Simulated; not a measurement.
## V_Cl in SrCl2 (Fm-3m), charge 0

Aim: the structure, spin and electronic states of V_Cl in SrCl2 (Fm-3m) with charge 0. The model is a cell of 48 host atoms with 1 Cl taken out.

Calculated with an electronic-structure code; plane-wave PAW DFT, r2SCAN; relaxation and single points of a defect supercell.

**1. The structure**

The cell holds 47 atoms: 16 Sr and 31 Cl. Cell: a = 12.115 Å, b = 12.115 Å, c = 12.115 Å, α = 109.5°, β = 109.5°, γ = 109.5°. It derives from SrCl2 (space group Fm-3m). Nearest the centre at fractional (0.500, 0.500, 0.250): Sr11 at 3.03 Å, Sr16 at 3.03 Å, Sr10 at 3.03 Å, Sr7 at 3.03 Å, Cl47 at 3.50 Å, Cl43 at 3.50 Å, Cl46 at 3.50 Å, Cl37 at 3.50 Å.

Known beforehand: the electronic dielectric constant, 3.02, and the static one, 7.80, from a response run on this crystal (DFPT, PBEsol) at that run's own cell.

The cell's shortest repeat is 12.1 Å.

Spin is on, and the cell's moment is fixed at 1 μB.

**2. Relaxing the atoms, r2SCAN**

Random displacements of about 0.05 Å break the site symmetry at the start, so that the relaxation can reach a distorted minimum if there is one. Forces are taken at the zone centre alone. The electron count is odd, so at least one spin is unpaired; this run locks the moment at 1 μB.

q0_M1.relax_smeared/input.yaml reads:

```yaml
crystal:
  lattice:
    - [-6.99445456, 6.99445456, 6.99445456]
    - [6.99445456, -6.99445456, 6.99445456]
    - [6.99445456, 6.99445456, -6.99445456]
  atoms:
    - { symbol: Sr, position: [0.0, 0.0, 0.0] }
    - { symbol: Sr, position: [0.0, 0.25, 0.75] }
    - { symbol: Sr, position: [0.0, 0.5, 0.5] }
    - { symbol: Sr, position: [0.0, 0.75, 0.25] }
    - { symbol: Sr, position: [0.25, 0.0, 0.75] }
    - { symbol: Sr, position: [0.25, 0.25, 0.5] }
    - { symbol: Sr, position: [0.25, 0.5, 0.25] }
    - { symbol: Sr, position: [0.25, 0.75, 0.0] }
    - { symbol: Sr, position: [0.5, 0.0, 0.5] }
    - { symbol: Sr, position: [0.5, 0.25, 0.25] }
    - { symbol: Sr, position: [0.5, 0.5, 0.0] }
    - { symbol: Sr, position: [0.5, 0.75, 0.75] }
    - { symbol: Sr, position: [0.75, 0.0, 0.25] }
    - { symbol: Sr, position: [0.75, 0.25, 0.0] }
    - { symbol: Sr, position: [0.75, 0.5, 0.75] }
    - { symbol: Sr, position: [0.75, 0.75, 0.5] }
    - { symbol: Cl, position: [0.0, 0.0, 0.25] }
    - { symbol: Cl, position: [0.0, 0.25, 0.0] }
    - { symbol: Cl, position: [0.0, 0.5, 0.75] }
    - { symbol: Cl, position: [0.0, 0.75, 0.5] }
    - { symbol: Cl, position: [0.25, 0.0, 0.0] }
    - { symbol: Cl, position: [0.25, 0.25, 0.75] }
    - { symbol: Cl, position: [0.25, 0.5, 0.5] }
    - { symbol: Cl, position: [0.25, 0.75, 0.25] }
    - { symbol: Cl, position: [0.5, 0.0, 0.75] }
    - { symbol: Cl, position: [0.5, 0.25, 0.5] }
    - { symbol: Cl, position: [0.5, 0.5, 0.25] }
    - { symbol: Cl, position: [0.5, 0.75, 0.0] }
    - { symbol: Cl, position: [0.75, 0.0, 0.5] }
    - { symbol: Cl, position: [0.75, 0.25, 0.25] }
    - { symbol: Cl, position: [0.75, 0.5, 0.0] }
    - { symbol: Cl, position: [0.75, 0.75, 0.75] }
    - { symbol: Cl, position: [0.0, 0.0, 0.75] }
    - { symbol: Cl, position: [0.0, 0.25, 0.5] }
    - { symbol: Cl, position: [0.0, 0.5, 0.25] }
    - { symbol: Cl, position: [0.0, 0.75, 0.0] }
    - { symbol: Cl, position: [0.25, 0.0, 0.5] }
    - { symbol: Cl, position: [0.25, 0.25, 0.25] }
    - { symbol: Cl, position: [0.25, 0.5, 0.0] }
    - { symbol: Cl, position: [0.25, 0.75, 0.75] }
    - { symbol: Cl, position: [0.5, 0.0, 0.25] }
    - { symbol: Cl, position: [0.5, 0.25, 0.0] }
    - { symbol: Cl, position: [0.5, 0.5, 0.75] }
    - { symbol: Cl, position: [0.5, 0.75, 0.5] }
    - { symbol: Cl, position: [0.75, 0.0, 0.0] }
    - { symbol: Cl, position: [0.75, 0.25, 0.75] }
    - { symbol: Cl, position: [0.75, 0.5, 0.5] }
    - { symbol: Cl, position: [0.75, 0.75, 0.25] }
  supercell: [1, 1, 1]
  defects: [{ vacancy: 26 }]
basis:
  ecutwfc: 500
  xc_grid: 2
hamiltonian:
  xc: r2scan
kpoints:
  mp_grid: { grid: [1, 1, 1] }
magnetization:
  spin_polarized: true
  initial_magnetization: 1
  spin_locking: { lock_magnetization: hard }
scf:
  occupations: { method: fermi_dirac, width: 0.01 }
  max_iter: 80
output:
  forces: true
  charged_corrections: { epsilon: 3.02, static_epsilon: 7.8 }
relax:
  f_tol: 0.01
  max_steps: 80
  random_displacement: { amplitude: 0.05, seed: 7 }
checkpoint:
  write: "../q0_M1.relax_smeared.run"
  compress: false
  write_wavefunctions: true
  write_every: 100000
```

Launch:

```sh
$ dft run input.yaml --threads 4 --pin off --max-ram 7536MiB --backend cpu --events-out ev --progress --plain --runs-dir out
```

Numbers of over 12 decimals in the logs are rounded to 6 here.

Output:

```text
[... repeated set-up lines and file paths are left out, and long positions are rounded to six places ...]
Warning: This run holds its total moment fixed (magnetization.spin_locking.lock_magnetization: hard) and mixes its density by anderson or broyden (scf.mixing.algorithm, typed or taken by auto). [...]
Engine: dft, x86_64-unknown-linux-gnu
Pseudopotentials: kind: paw
Pseudopotential: Sr, paw, valence charge 10, recommended cutoff 500 eV (meta_gga), Sr.paw
Pseudopotential: Cl, paw, valence charge 7, recommended cutoff 500 eV (meta_gga), Cl.paw
Functional definition: r2SCAN
  parameter k0 = 0.174
  parameter k1 = 0.065
  parameter a1 = 4.9479
  exchange = r2scan_x(k0 = k0, k1 = k1, a1 = a1)
  correlation = r2scan_c
Crystal: 47 atoms, lattice volume = 1368.742 Å³
Basis set: ecut = 500 eV, 34881 PW (Γ), exchange–correlation on 180×180×180 points (8 copies of the dense FFT grid, shifted against one another)
Bands: 236, of which v1, the nominal top of the filled ones, is band 189 counted from 1 (188 counted from 0)
Symmetry: 1 space group operations
k-points: 1
Non-local potential: Sr, projectors of the file, l = 0: 3, l = 1: 2, l = 2: 2
Non-local potential: Cl, projectors of the file, l = 0: 2, l = 1: 2, l = 2: 2
PAW form: soft (Blöchl's): semilocal exchange-correlation on the pseudo side does not see the compensation charge
PAW frozen core: Sr, regenerated for the run's functional (the file was generated under x = pbe(κ = 0.804, μ = 0.219515), c = pbe(β = 0.066725))
PAW frozen core: Cl, regenerated for the run's functional (the file was generated under x = pbe(κ = 0.804, μ = 0.219515), c = pbe(β = 0.066725))
PAW one-centre angular grid: Sr, 302 points (default); XC on 160 Gauss nodes
PAW one-centre angular grid: Cl, 302 points (default); XC on 160 Gauss nodes
Initial density: superposition of atomic densities (chi_scale 0.1, normalization cell, long waves kept (reshape's long-wave potential 0.18 eV rms))
Starting moments: Σ|m| = 1 μB on 47 of 47 sites
Initial wavefunctions: pseudopotential atomic-orbital guess
Functional: x = r2scan, c = r2scan; τ floored in thin density (d = 2e-4 eV/Å³)
SCF iter   1: F=—  HF=-90616.832360 eV  |F-HF|=—  |Δ(HF+E_count)|=         —  Δρ=1.97e-2 (↑1.96e-2 ↓1.97e-2)  dr2=3.77e1  dr2_τ=3.98e-1  dr2_m=3.14e-2  M=1.000 μB ∫|m|=1.034 μB  β_m=1.20  ethr=3.10e-3  ⟨swp⟩=13.0  Hψ=3172  notcnv=0  defer=18
preconditioner: auto → Resta (q_TF=auto, 2.201 Å⁻¹)  ε∞=4.8  [insulator: Δε(μ)=1.431 eV  Ē_g=7.055 eV  σ=0.010 eV  W_gap=1.00  n_scr=248 (ndim 8)  ℏωp=13.7 eV  f_vac=0.014  D(μ)=0.00/eV (n_scr^D=0)  ε∞_Penn≈4.8]
spin=Collinear: Resta preconditioning applied to the charge; magnetization (m = ρ↑ − ρ↓) channel mixes plain (no charge-response kernel on spin).
SCF iter   2: F=—  HF=-90609.815042 eV  |F-HF|=—  |Δ(HF+E_count)|=    7.02e0  Δρ=1.30e-2 (↑1.30e-2 ↓1.30e-2)  dr2=1.81e1  dr2_τ=4.06e-2  dr2_m=6.43e-4  M=1.000 μB ∫|m|=1.078 μB  β_m=1.20  ethr=3.10e-3  ⟨swp⟩=4.0  Hψ=759  notcnv=0  defer=82  κ⁻¹=1.0e0(r=1)
SCF iter   3: F=—  HF=-90603.231778 eV  |F-HF|=—  |Δ(HF+E_count)|=    6.58e0  Δρ=4.44e-3 (↑4.33e-3 ↓4.44e-3)  dr2=2.32e0  dr2_τ=1.10e-2  dr2_m=1.91e-3  M=1.000 μB ∫|m|=1.042 μB  β_m=1.20  ethr=3.10e-3  ⟨swp⟩=5.5  Hψ=814  notcnv=0  defer=82  κ⁻¹=3.2e-2(r=2)
SCF iter   4: F=—  HF=-90602.817015 eV  |F-HF|=—  |Δ(HF+E_count)|=   4.15e-1  Δρ=3.46e-3 (↑3.46e-3 ↓3.43e-3)  dr2=9.25e-1  dr2_τ=7.96e-3  dr2_m=4.12e-4  M=1.000 μB ∫|m|=1.045 μB  β_m=1.20  ethr=6.15e-4  ⟨swp⟩=4.5  Hψ=1283  notcnv=0  defer=87  κ⁻¹=8.8e-3(r=3)
SCF iter   5: F=—  HF=-90602.745239 eV  |F-HF|=—  |Δ(HF+E_count)|=   7.18e-2  Δρ=1.11e-3 (↑1.11e-3 ↓1.08e-3)  dr2=8.32e-2  dr2_τ=1.21e-3  dr2_m=8.20e-4  M=1.000 μB ∫|m|=1.044 μB  β_m=1.20  ethr=2.45e-4  ⟨swp⟩=4.5  Hψ=809  notcnv=0  defer=87  κ⁻¹=1.0e-3(r=4)
SCF iter   6: F=—  HF=-90602.760066 eV  |F-HF|=—  |Δ(HF+E_count)|=   1.48e-2  Δρ=8.07e-4 (↑7.86e-4 ↓8.07e-4)  dr2=3.93e-2  dr2_τ=3.82e-4  dr2_m=1.16e-4  M=1.000 μB ∫|m|=1.039 μB  β_m=1.20  ethr=2.21e-5  ⟨swp⟩=4.0  Hψ=793  notcnv=0  defer=87  κ⁻¹=4.4e-4(r=5)
SCF iter   7: F=—  HF=-90602.782114 eV  |F-HF|=—  |Δ(HF+E_count)|=   2.20e-2  Δρ=2.75e-4 (↑2.75e-4 ↓2.75e-4)  dr2=4.86e-3  dr2_τ=5.90e-5  dr2_m=9.94e-5  M=1.000 μB ∫|m|=1.037 μB  β_m=1.20  ethr=1.04e-5  ⟨swp⟩=4.0  Hψ=667  notcnv=0  defer=87  κ⁻¹=1.2e-4(r=6)
SCF iter   8: F=—  HF=-90602.785961 eV  |F-HF|=—  |Δ(HF+E_count)|=   3.85e-3  Δρ=2.24e-4 (↑2.19e-4 ↓2.24e-4)  dr2=1.98e-3  dr2_τ=4.29e-5  dr2_m=3.25e-6  M=1.000 μB ∫|m|=1.036 μB  β_m=1.20  ethr=1.29e-6  ⟨swp⟩=3.5  Hψ=589  notcnv=0  defer=87  κ⁻¹=1.7e-5(r=7)
SCF iter   9: F=—  HF=-90602.785326 eV  |F-HF|=—  |Δ(HF+E_count)|=   6.35e-4  Δρ=7.54e-5 (↑6.91e-5 ↓7.54e-5)  dr2=2.75e-4  dr2_τ=6.10e-6  dr2_m=9.02e-6  M=1.000 μB ∫|m|=1.037 μB  β_m=1.20  ethr=5.25e-7  ⟨swp⟩=2.5  Hψ=628  notcnv=0  defer=87  κ⁻¹=7.2e-6(r=8)
SCF iter  10: F=—  HF=-90602.785754 eV  |F-HF|=—  |Δ(HF+E_count)|=   4.28e-4  Δρ=3.42e-5 (↑3.29e-5 ↓3.42e-5)  dr2=2.97e-5  dr2_τ=1.30e-6  dr2_m=3.44e-7  M=1.000 μB ∫|m|=1.036 μB  β_m=1.20  ethr=7.29e-8  ⟨swp⟩=3.0  Hψ=721  notcnv=0  defer=87  κ⁻¹=1.6e-6(r=8)
SCF iter  11: F=—  HF=-90602.785805 eV  |F-HF|=—  |Δ(HF+E_count)|=   5.07e-5  Δρ=2.29e-5 (↑2.29e-5 ↓2.27e-5)  dr2=1.28e-5  dr2_τ=5.80e-7  dr2_m=9.55e-8  M=1.000 μB ∫|m|=1.036 μB  β_m=1.20  ethr=7.89e-9  ⟨swp⟩=2.5  Hψ=715  notcnv=0  defer=87  κ⁻¹=3.6e-6(r=8)
SCF iter  12: F=—  HF=-90602.785843 eV  |F-HF|=—  |Δ(HF+E_count)|=   3.79e-5  Δρ=6.11e-6 (↑6.11e-6 ↓5.77e-6)  dr2=1.09e-6  dr2_τ=3.68e-8  dr2_m=7.42e-8  M=1.000 μB ∫|m|=1.036 μB  β_m=1.20  ethr=6.63e-10  ⟨swp⟩=3.0  Hψ=1773  notcnv=0  κ⁻¹=1.5e-6(r=8)
SCF iter  13: F=-90602.785841 eV  HF=-90602.785842 eV  |F-HF|=2.46e-7  |Δ(HF+E_count)|=   9.64e-7  Δρ=2.26e-6 (↑2.17e-6 ↓2.26e-6)  dr2=2.29e-7  dr2_τ=5.80e-9  dr2_m=6.44e-9  M=1.000 μB ∫|m|=1.036 μB  ethr=2.88e-10  ⟨swp⟩=4.5  Hψ=1237  notcnv=0
SCF 1 converged in 13 iterations: F = -90602.785841 eV  dr2 = 2.29e-7
  greatest PAW one-centre occupation: 0.988 electrons in one spin orbital (limit 2), on the Sr atom at site 10 (counted from 0), in its partial waves of l = 0
relax step   1: F+E_penalty+E_count = -90602.78584138 eV  Δ(F+E_penalty+E_count) = +0.000e0 eV  max|allowed force component| = 2.422e-1 eV/Å  Δτ_max = 0.0000 Å  (13 SCF iters, dr2 threshold 2.50e-6 eV, accepted)
[... the SCF cycles and remarks between the steps are left out from here to the last step ...]
relax step   2: F+E_penalty+E_count = -90602.96140839 eV  Δ(F+E_penalty+E_count) = -1.756e-1 eV  max|allowed force component| = 1.447e-1 eV/Å  Δτ_max = 0.1070 Å  (9 SCF iters, dr2 threshold 3.67e-6 eV, accepted)
relax step   3: F+E_penalty+E_count = -90602.99200121 eV  Δ(F+E_penalty+E_count) = -3.059e-2 eV  max|allowed force component| = 5.869e-3 eV/Å  Δτ_max = 0.0380 Å  (9 SCF iters, dr2 threshold 1.31e-6 eV, accepted)
iter 1 solved again at ethr=3.02e-11 eV; its pass at ethr=3.10e-3 eV (dr2=1.14e-7 eV) is discarded
SCF iter   1: F=—  HF=-90602.992001 eV  |F-HF|=—  |Δ(HF+E_count)|=         —  Δρ=1.48e-6 (↑1.48e-6 ↓1.40e-6)  dr2=1.14e-7  dr2_τ=1.78e-9  dr2_m=7.33e-10  M=1.000 μB ∫|m|=1.038 μB  β_m=1.20  ethr=3.02e-11  ⟨swp⟩=1.0  Hψ=1470  notcnv=0  defer=86
SCF iter   2: F=-90602.992001 eV  HF=-90602.992001 eV  |F-HF|=6.64e-8  |Δ(HF+E_count)|=   6.43e-9  Δρ=1.07e-6 (↑1.07e-6 ↓1.06e-6)  dr2=7.22e-8  dr2_τ=9.52e-10  dr2_m=4.35e-11  M=1.000 μB ∫|m|=1.038 μB  ethr=2.65e-11  ⟨swp⟩=2.0  Hψ=1315  notcnv=0
SCF 4 converged in 2 iterations: F = -90602.992001 eV  dr2 = 7.22e-8
relax step   4: F+E_penalty+E_count = -90602.99200123 eV  Δ(F+E_penalty+E_count) = -1.481e-8 eV  max|allowed force component| = 5.868e-3 eV/Å  Δτ_max = 0.0000 Å  (2 SCF iters, accepted)
NSCF: frozen V_eff on 1 k-points
the band table was solved once a step of the walk had ended and its energy, with any forces and stress, was formed, with the checks that follow a solve (2325 applications of the Hamiltonian). They found nothing against the state; [...]
iter 1 solved again at ethr=1.92e-11 eV; its pass at ethr=3.10e-3 eV (dr2=7.22e-8 eV) is discarded
SCF iter   1: F=—  HF=-90602.992001 eV  |F-HF|=—  |Δ(HF+E_count)|=         —  Δρ=1.07e-6 (↑1.07e-6 ↓1.06e-6)  dr2=7.21e-8  dr2_τ=9.52e-10  dr2_m=4.39e-11  M=1.000 μB ∫|m|=1.038 μB  β_m=1.20  ethr=1.92e-11  ⟨swp⟩=1.0  Hψ=1314  notcnv=0
SCF iter   2: F=-90602.992001 eV  HF=-90602.992001 eV  |F-HF|=4.92e-8  |Δ(HF+E_count)|=   2.34e-8  Δρ=8.13e-7 (↑8.13e-7 ↓8.11e-7)  dr2=4.72e-8  dr2_τ=5.08e-10  dr2_m=4.15e-12  M=1.000 μB ∫|m|=1.038 μB  ethr=1.91e-11  ⟨swp⟩=2.5  Hψ=951  notcnv=0
SCF 5 converged in 2 iterations: F = -90602.992001 eV  dr2 = 4.72e-8
NSCF: frozen V_eff on 1 k-points
the band table was solved once a step of the walk had ended and its energy, with any forces and stress, was formed, with the checks that follow a solve (1783 applications of the Hamiltonian). They found nothing against the state; [...]
SCF converged after 2 iterations
Stability not checked: this state was not tested for a lower state beside it, because the mixer in use, unlike msr1, does not test its closes by its own steps (another_mixer; see scf.mixing.algorithm and scf.lower_state_search)
Magnetization: 1.0000 μB (189.0000 up, 188.0000 down)
Absolute magnetization: 1.0371 μB (∫|ρ↑−ρ↓|, with the PAW one-centre terms)
Spin contamination: 0.0007 ħ² per cell (⟨S²⟩ above its minimum at these occupations)
Per-site moments (μB) at R_I (Å): [(0.000839658, 1.246573), (0.000855563, 1.245884), (0.000843847, 1.246533), [... 44 left out ...]
Free energy (F): -90602.992001 eV
Harris-Foulkes:  -90602.992001 eV  (|F-HF|=4.92e-8)
Internal energy: -90602.992001 eV  (E = F + TS)
E sigma→0 (E₀):  -90602.992001 eV
Fermi energy:    7.364098 (↑ 7.665084, ↓ 5.186817) eV
--- Per-component energies (eV) ---
  E_band       = -2666.452899
  E_kinetic    = 8923.656080
  E_local      = -19125.452014  (includes V_loc(G=0)·N_el)
  E_nonlocal   = 4095.660260
  E_hartree    = 5317.727293
  E_xc         = -5865.287989
  E_vxc        = -7044.935958  (∫ρ·V_xc dr)
  E_paw        = -64113.858015  (= ΣΔE_a)
  E_vpaw       = -521.369999  (= ΣTr[D̂ρ^β])
  E_aug_tail   = 0.001096  (compensation charges beyond the density's cutoff)
  E_vtau       = 370.532651  (kinetic-family band-sum trace: ∫τ·v_τ [+ j·A + Jᵃ·Aᵃ] dr)
  E_ewald      = -19828.873516
  E_core_change = -6.565195  (= ΣΔE_core)
  E_smearing   = -0.000000  (= −TS)
  E_closure    = -0.000000  (closes the sum)
  Σ components = -90602.992001   (vs F -90602.992001, Δ=0.00e0)
--- Forces (eV/Å), atoms counted from 1 ---
  atom   1  Sr     0.00090908     0.00132547    -0.00040545
  atom   2  Sr    -0.00016069    -0.00462375    -0.00392667
  [... 4 atoms left out ...]
  atom   7  Sr    -0.00048291     0.00348671    -0.00015499
  [... 2 atoms left out ...]
  atom  10  Sr     0.00071683    -0.00171448    -0.00248580
  atom  11  Sr    -0.00501745    -0.00257177     0.00151512
  [... 4 atoms left out ...]
  atom  16  Sr     0.00148847    -0.00102528    -0.00118087
  [... 20 atoms left out ...]
  atom  37  Cl    -0.00202153    -0.00363820    -0.00341241
  atom  38  Cl    -0.00037263     0.00080341     0.00105909
  [... 2 atoms left out ...]
  atom  41  Cl     0.00314932     0.00036307     0.00302426
  [... 1 atom left out ...]
  atom  43  Cl     0.00199536    -0.00252971    -0.00188822
  [... 2 atoms left out ...]
  atom  46  Cl    -0.00085718     0.00395531     0.00320907
  atom  47  Cl    -0.00227476    -0.00342910    -0.00586370
  max |Σ_I F_I| component: 2.75e-4 eV/Å
--- Band table (eV) ---
  k-point 0 ↑: bands = ["-31.3638", "-31.3624", "-31.3621", "-31.3612", [... 228 left out ...] "10.4402", "10.7559", "10.7560", "10.7563"]
  k-point 0 ↓: bands = ["-31.3631", "-31.3617", "-31.3614", "-31.3605", [... 228 left out ...] "10.4606", "10.7665", "10.7666", "10.7668"]
--- Relaxed structure (4 steps of the walk, 4 accepted, 0 SCFs on fresh bases) ---
  F+E_penalty+E_count = -90602.99200123 eV   max|allowed force component| = 5.868e-3 eV/Å
  atoms:
    - { symbol: Sr, position: [-0.000136, 0.000654, -0.000230] }
    - { symbol: Sr, position: [-0.000184, 0.250135, 0.750298] }
    [... 4 atoms left out ...]
    - { symbol: Sr, position: [0.249351, 0.500046, 0.249686] }
    [... 2 atoms left out ...]
    - { symbol: Sr, position: [0.499202, 0.249981, 0.249593] }
    - { symbol: Sr, position: [0.499315, 0.500143, 0.000408] }
    [... 4 atoms left out ...]
    - { symbol: Sr, position: [0.749152, 0.749894, 0.499455] }
    [... 20 atoms left out ...]
    - { symbol: Cl, position: [0.253602, 0.254288, 0.249911] }
    - { symbol: Cl, position: [0.252913, 0.500008, 0.003513] }
    [... 2 atoms left out ...]
    - { symbol: Cl, position: [0.499133, 0.253624, 0.003472] }
    [... 1 atom left out ...]
    - { symbol: Cl, position: [0.499443, 0.745968, 0.495792] }
    [... 2 atoms left out ...]
    - { symbol: Cl, position: [0.744869, 0.499890, 0.495490] }
    - { symbol: Cl, position: [0.745912, 0.746625, 0.249978] }
```

The job ended after 84 s (4 threads of Intel Xeon Platinum 8488C (Sapphire Rapids), shared host; peak memory 3.2 GiB; 5.4 min of CPU time).

Step by step:

```csv
step,energy less that of the first step (eV),largest force component (eV/Å)
1,0.0000,0.2422
2,-0.1756,0.1447
3,-0.2062,0.0059
4,-0.2062,0.0059
```

The atoms that moved most (Å, from the sites as typed, ahead of the random displacement, the mean shift of all atoms taken out):

```csv
atom,dx,dy,dz,length
Cl37,0.001,0.002,0.060,0.060
Cl46,0.000,-0.059,-0.001,0.059
Cl43,-0.057,0.003,0.001,0.057
Cl38,0.001,0.053,0.000,0.053
Cl41,0.052,0.001,-0.001,0.052
Cl47,0.001,0.003,-0.048,0.048
Cl40,-0.008,0.005,-0.008,0.013
Cl34,0.007,-0.006,-0.007,0.012
```

The largest force component ends at 0.0059 eV/Å, within the tolerance of 0.01 eV/Å. The energy fell by 0.21 eV, counted from the randomly displaced start.

The atoms nearest to the centre after the run:

```csv
atom,distance (Å)
Sr11,3.022
Sr16,3.023
Sr10,3.024
Sr7,3.035
Cl46,3.431
Cl37,3.441
Cl41,3.442
Cl43,3.443
Cl47,3.445
Cl38,3.452
```

[end of part 1 of 2]

[Logs are printed without paths, hosts, clocks, repeated set-up lines and the standing remarks that a program may print on its own settings, such as how far it seeks lower states.]

[Hosts, paths, dates, database ids (printed as entryN), source tags and the programs' standing remarks are cut or masked in the printed files.]

[A defect's name tells the site on which it was built; relaxed atoms can leave that site.]

[For some hosts the program warned that the k-mesh of the response run may be too coarse for force constants and the static dielectric constant; such warnings are not shown here.]
